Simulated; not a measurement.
# Tc of YbAl3 (Pm-3m) from its phonons, part 2 of 2

Wanted: λ, ω_log and Tc of YbAl3 (Pm-3m). The cell shown first is a relaxed one, from steps not shown here.

DFT PBEsol, scalar-relativistic, plane waves, PAW.

So far, coupling constant λ: step 2 (electron–phonon run: q 2×2×2, k 6×6×6, scattering 8×8×8) 0.129. Also log mean phonon energy ħω_log (meV): step 2 20.4.

## 3. Coupling and resistivity: q 2×2×2, k 6×6×6, scattering 12×12×12

The next rung changes the scattering mesh, which samples the Fermi surface.

Contents of input.yaml:

```yaml
crystal:
  lattice:
    - [4.1794522248, 0.0, 0.0]
    - [0.0, 4.1794522248, 0.0]
    - [0.0, 0.0, 4.1794522248]
  atoms:
    - { symbol: Yb, position: [0.0, 0.0, 0.0] }
    - { symbol: Al, position: [0.0, 0.5, 0.5] }
    - { symbol: Al, position: [0.5, 0.5, 0.0] }
    - { symbol: Al, position: [0.5, 0.0, 0.5] }
kpoints:
  mp_grid: { grid: [6, 6, 6] }
hamiltonian:
  xc: pbesol
scf:
  occupations: { method: methfessel_paxton, width: 0.2 }
output:
  eigenvalues: true
phonons:
  method: dfpt
  qmesh: [2, 2, 2]
  temperatures: { t_max: 1000, t_step: 50 }
  qpath:
    path:
      - [[0.0, 0.0, 0.0], [0.0, 0.5, 0.0], [0.5, 0.5, 0.0], [0.0, 0.0, 0.0], [0.5, 0.5, 0.5], [0.0, 0.5, 0.0]]
      - [[0.5, 0.5, 0.5], [0.5, 0.5, 0.0]]
    npoints: 10
  electrical_resistivity:
    mesh: [12, 12, 12]
    temperatures: [20.0, 50.0, 80.0, 100.0, 150.0, 200.0, 273.0, 300.0, 400.0, 500.0, 600.0, 800.0]
  superconductivity: { mesh: [12, 12, 12] }
```

Command:

```bash
$ dft run input.yaml --threads 8 --pin off --max-ram 16384MiB --backend cpu --events-out ev --progress --plain --runs-dir out
```

Numbers of over 12 decimals in the logs are rounded to 6 here.

The program printed:

```text
[...]
Crystal: 4 atoms, lattice volume = 73.006 Å³
Basis set: ecut = 420 eV, 1365 PW (Γ), exchange–correlation on 60×60×60 points (8 copies of the dense FFT grid, shifted against one another)
Bands: 21, of which v1, the nominal top of the filled ones, is band 17 counted from 1 (16 counted from 0)
Symmetry: 48 space group operations
k-points: 20 of 216
[...]
SCF iter   1: F=—  HF=-15252.669308 eV  |F-HF|=—  |Δ(HF+E_count)|=         —  Δρ=1.74e-1  dr2=1.91e1  ethr=3.10e-3  ⟨swp⟩=5.8  Hψ=2129  notcnv=0
[...]
SCF iter  12: F=-15251.635987 eV  HF=-15251.635987 eV  |F-HF|=5.46e-12  |Δ(HF+E_count)|=  1.82e-11  S|Δr|=    0.00e0  Δρ=4.03e-8  dr2=1.44e-12  ethr=1.00e-12  ⟨swp⟩=6.5  Hψ=2458  notcnv=0
SCF 1 converged in 12 iterations: F = -15251.635987 eV  dr2 = 1.44e-12
[...]
NSCF: frozen V_eff on 20 k-points
[...]
SCF iter   1: F=—  HF=-15252.669308 eV  |F-HF|=—  |Δ(HF+E_count)|=         —  Δρ=1.74e-1  dr2=1.91e1  ethr=3.10e-3  ⟨swp⟩=5.8  Hψ=2129  notcnv=0
[...]
SCF iter  12: F=-15251.635987 eV  HF=-15251.635987 eV  |F-HF|=5.46e-12  |Δ(HF+E_count)|=  1.82e-11  S|Δr|=    0.00e0  Δρ=4.03e-8  dr2=1.44e-12  ethr=1.00e-12  ⟨swp⟩=3.0  Hψ=1491  notcnv=0
SCF 2 converged in 12 iterations: F = -15251.635987 eV  dr2 = 1.44e-12
[...]
SCF converged after 12 iterations
[...]
Free energy (F): -15251.635987 eV
[...]
Internal energy: -15251.742853 eV  (E = F + TS)
E sigma→0 (E₀):  -15251.662704 eV
Entropy (-TS):   0.106866 eV (26.716 meV/atom)
Fermi energy:    10.184720 eV
[...]
--- Band table (eV; the first three rows and the last of 20) ---
  k-point 0: bands = [... 13 lower, 9.9431, 10.1686, 10.1686, 10.1686, 11.9088, 13.0282, 13.0282, 13.0282]
  k-point 1: bands = [... 13 lower, 9.9373, 10.1180, 10.1180, 10.2887, 12.5912, 12.5912, 13.0240, 13.1737]
  k-point 2: bands = [... 13 lower, 9.9265, 10.0061, 10.0061, 11.1950, 12.1866, 12.1913, 12.1913, 13.5193]
  k-point 19: bands = [... 13 lower, 9.9364, 9.9667, 9.9667, 9.9667, 10.0111, 11.5692, 15.6496, 15.6496]
[...]
ASR residual: 2.091e-5 → 0.000e0 eV/Å²; symmetrization residual: 1.762e-7 eV/Å²
  ASR residual per site (eV/Å²): 2.09e-5 1.30e-5 1.30e-5 1.30e-5
[...]
--- Phonons (arbitrary-q DFPT): 4 irreducible q on the 2×2×2 mesh ---
[...]
interpolated dispersion: 62 rows × 12 modes
[...]
--- Electrical resistivity: potentials and phonons of a 2×2×2 supercell ---
[...]
at the Fermi level of each mesh (of a tensor a third of its trace):
[...]
12×12×12                     0.9300              4.2452    0.1381    0.1633          20.235
          6×6×6                     9.1966              4.2549    1.9441    2.5303          26.396
          3×3×3                     0.8851              3.9679    0.1608    0.1957          20.918
  resistivity on the deck's mesh, µΩ·cm:
[...]
20.00     1.0691e-2              no     1.0691e-2     1.0691e-2     1.0691e-2       2.2504e-2         1.3407e-2
     50.00     3.8109e-1              no     3.8109e-1     3.8109e-1     3.8109e-1       5.4444e-1         3.5845e-1
     80.00      1.2741e0              no      1.2741e0      1.2741e0      1.2741e0        1.5872e0          1.1702e0
    100.00      2.0426e0              no      2.0426e0      2.0426e0      2.0426e0        2.4255e0          1.8911e0
    150.00      4.1429e0              no      4.1429e0      4.1429e0      4.1429e0        4.6289e0          3.9053e0
    200.00      6.2082e0              no      6.2082e0      6.2082e0      6.2082e0        6.7970e0          5.9030e0
    273.00      9.0949e0              no      9.0949e0      9.0949e0      9.0949e0        9.8599e0          8.6959e0
    300.00      1.0130e1              no      1.0130e1      1.0130e1      1.0130e1        1.0972e1          9.6963e0
    400.00      1.3891e1              no      1.3891e1      1.3891e1      1.3891e1        1.5030e1          1.3334e1
    500.00      1.7573e1              no      1.7573e1      1.7573e1      1.7573e1        1.9009e1          1.6899e1
    600.00      2.1167e1              no      2.1167e1      2.1167e1      2.1167e1        2.2870e1          2.0388e1
    800.00      2.8038e1              no      2.8038e1      2.8038e1      2.8038e1        3.0160e1          2.7095e1
[...]
vibrations of 8 cells: unjudged by the run; compare a larger repeat
[...]
--- Superconductivity: potentials and phonons of a 2×2×2 supercell ---
           mesh         λ    ħω_log (meV)  μ* declared at (meV)
       12×12×12    0.1381          20.235               24.161
          6×6×6    1.9441          26.396               27.744
          3×3×3    0.1608          20.918               24.356
  λ by the species' shares of the modes' patterns: Yb 0.0446, Al 0.0935
[...]
0.08      0.000         0.000    none_found    none_found    none_found    none_found     none_found
      0.10      0.000         0.000    none_found    none_found    none_found    none_found     none_found
      0.12      0.000         0.000    none_found    none_found    none_found    none_found     none_found
      0.13          -             -    none_found    none_found    none_found    none_found     none_found
      0.14          -             -    none_found    none_found    none_found    none_found     none_found
      0.16          -             -    none_found    none_found    none_found    none_found     none_found
      0.20          -             -    none_found    none_found    none_found    none_found     none_found
  none_found: no transition down to 0.1 K
[...]
vibrations of 8 cells: unjudged by the run; compare a larger repeat
[...]
```

It took 2.3 min on 8 threads of Arm Neoverse V2, shared host; peak memory 3.6 GiB; 16 min of CPU time.

This step gave:

```
resistivity at 300 K                 : 10.13 μΩ cm
coupling constant λ                  : 0.1381
density of states at the Fermi level : 0.93 states/eV a spin and cell
log mean phonon energy ħω_log        : 20.23 meV
transport coupling constant λ_tr     : 0.1633, 0.1633, 0.1633 (xx, yy, zz)
Drude plasma energy                  : 4.245, 4.245, 4.245 eV (xx, yy, zz)
resistivity times mean free path     : 15.34, 15.34, 15.34 × 10⁻¹⁶ Ω m² (xx, yy, zz)
```

An empty cell: under 1 mK by a formula, or no transition down to the floor of the Eliashberg search. Transition temperatures:

```csv
μ*,McMillan Tc (K),Allen–Dynes Tc (K)
0.08,-,-
0.1,-,-
0.12,-,-
0.13,-,-
0.14,-,-
0.16,-,-
0.2,-,-
```

The Eliashberg function α²F has structure finer than the step of the table below, so its rows give means over 1 meV, whole bins alone (the curve runs from 0.139 to 35.5 meV). Peaks (meV: height): α²F 11.5: 0.0686, 15.2: 0.0587, 22.1: 0.0587, 28.0: 0.136, 30.2: 0.179, 32.7: 0.240; α²F tr 11.5: 0.105, 15.2: 0.0921, 22.1: 0.0554, 28.0: 0.162, 30.2: 0.191, 32.7: 0.225.

Table of Eliashberg function α²F by phonon energy; means over each step:

```csv
phonon energy (meV),α²F,α²F tr
1,0,0
2,2.7e-5,0
3,2.6e-4,6.1e-5
4,9.0e-4,3.3e-4
5,0.00186,8.0e-4
6,0.00336,0.00193
7,0.00512,0.00371
8,0.00741,0.00667
9,0.0112,0.0122
10,0.0166,0.0202
11,0.0461,0.0662
12,0.0643,0.0982
13,0.0421,0.0637
14,0.0290,0.0451
15,0.0440,0.0675
16,0.0129,0.0202
17,0.00837,0.0116
18,0.0147,0.0186
19,0.0200,0.0245
20,0.0251,0.0290
21,0.0383,0.0419
22,0.0500,0.0475
23,0.0199,0.0148
24,0.0307,0.0282
25,0.0392,0.0419
26,0.0501,0.0570
27,0.0764,0.0913
28,0.105,0.127
29,0.0720,0.0859
30,0.144,0.155
31,0.0947,0.108
32,0.125,0.135
33,0.202,0.182
34,0.0937,0.0943
```

The Eliashberg function α²F has structure finer than the step of the table below, so its rows give means over 1 meV, whole bins alone (the curve runs from 0.139 to 35.5 meV). Peaks (meV: height): α²F 11.5: 0.0686, 15.2: 0.0587, 22.1: 0.0587, 28.0: 0.136, 30.2: 0.179, 32.7: 0.240; Yb 11.5: 0.06, 15.2: 0.0564, 32.7: 0.0136; Al 22.1: 0.0548, 28.0: 0.136, 30.2: 0.176, 32.7: 0.227.

Table of Eliashberg function α²F by phonon energy; means over each step:

```csv
phonon energy (meV),α²F,Yb,Al
1,0,0,0
2,2.7e-5,6.7e-6,0
3,2.6e-4,2.0e-4,6.0e-5
4,9.0e-4,6.3e-4,2.7e-4
5,0.00186,0.00132,5.5e-4
6,0.00336,0.00242,9.7e-4
7,0.00512,0.00372,0.00139
8,0.00741,0.00549,0.00192
9,0.0112,0.00860,0.00266
10,0.0166,0.0132,0.00343
11,0.0461,0.0394,0.00661
12,0.0643,0.0567,0.00758
13,0.0421,0.0379,0.00416
14,0.0290,0.0268,0.00218
15,0.0440,0.0420,0.00204
16,0.0129,0.00905,0.00389
17,0.00837,8.3e-6,0.00836
18,0.0147,1.1e-4,0.0146
19,0.0200,3.8e-4,0.0197
20,0.0251,8.0e-4,0.0243
21,0.0383,0.00176,0.0366
22,0.0500,0.00306,0.0470
23,0.0199,0.00198,0.0179
24,0.0307,0.00231,0.0284
25,0.0392,9.6e-4,0.0382
26,0.0501,3.6e-4,0.0497
27,0.0764,4.7e-4,0.0759
28,0.105,4.8e-4,0.105
29,0.0720,4.9e-4,0.0715
30,0.144,0.00185,0.142
31,0.0947,0.00193,0.0928
32,0.125,0.00640,0.119
33,0.202,0.00976,0.192
34,0.0937,0.00519,0.0886
```

## 4. Results

```yaml
meshes: q 2×2×2, k 6×6×6, scattering 12×12×12
coupling_constant_lambda: 0.138
log_mean_phonon_energy_omega_log: 20.2 meV
```

What this shows: In the last run (PBEsol, q 2×2×2, k 6×6×6, scattering 12×12×12), with λ = 0.14 and ħω_log = 20.2 meV, Tc at μ* = 0.13 is under 1 mK by the formulas. In that run Allen and Dynes's formula gives no transition above 0.05 K at μ* = 0.10 or more. By the run's own test λ is not converged in the fine mesh: it moves by 1308 % between the two finest, and by up to 4500 % in the other runs. The run's transport test calls it not converged in the mesh; ρ(300 K) moves by 9 % in the component that moves most. Over the runs, λ takes the values 0.129 and 0.138, in the order shown. In this family the pairing and the mass enhancement may come from spin or valence fluctuations and not from phonons. μ* is a typed number, phonons are harmonic, and spin fluctuations are left out; with λ this near or under μ*(1 + 0.62 λ), the formulas give Tc only to its order of magnitude, or none.

[Logs are printed without paths, hosts, clocks, repeated set-up lines and the standing remarks that a program may print on its own settings, such as how far it seeks lower states.]

[Hosts, paths, dates, database ids (printed as entryN), source tags and the programs' standing remarks are cut or masked in the printed files.]
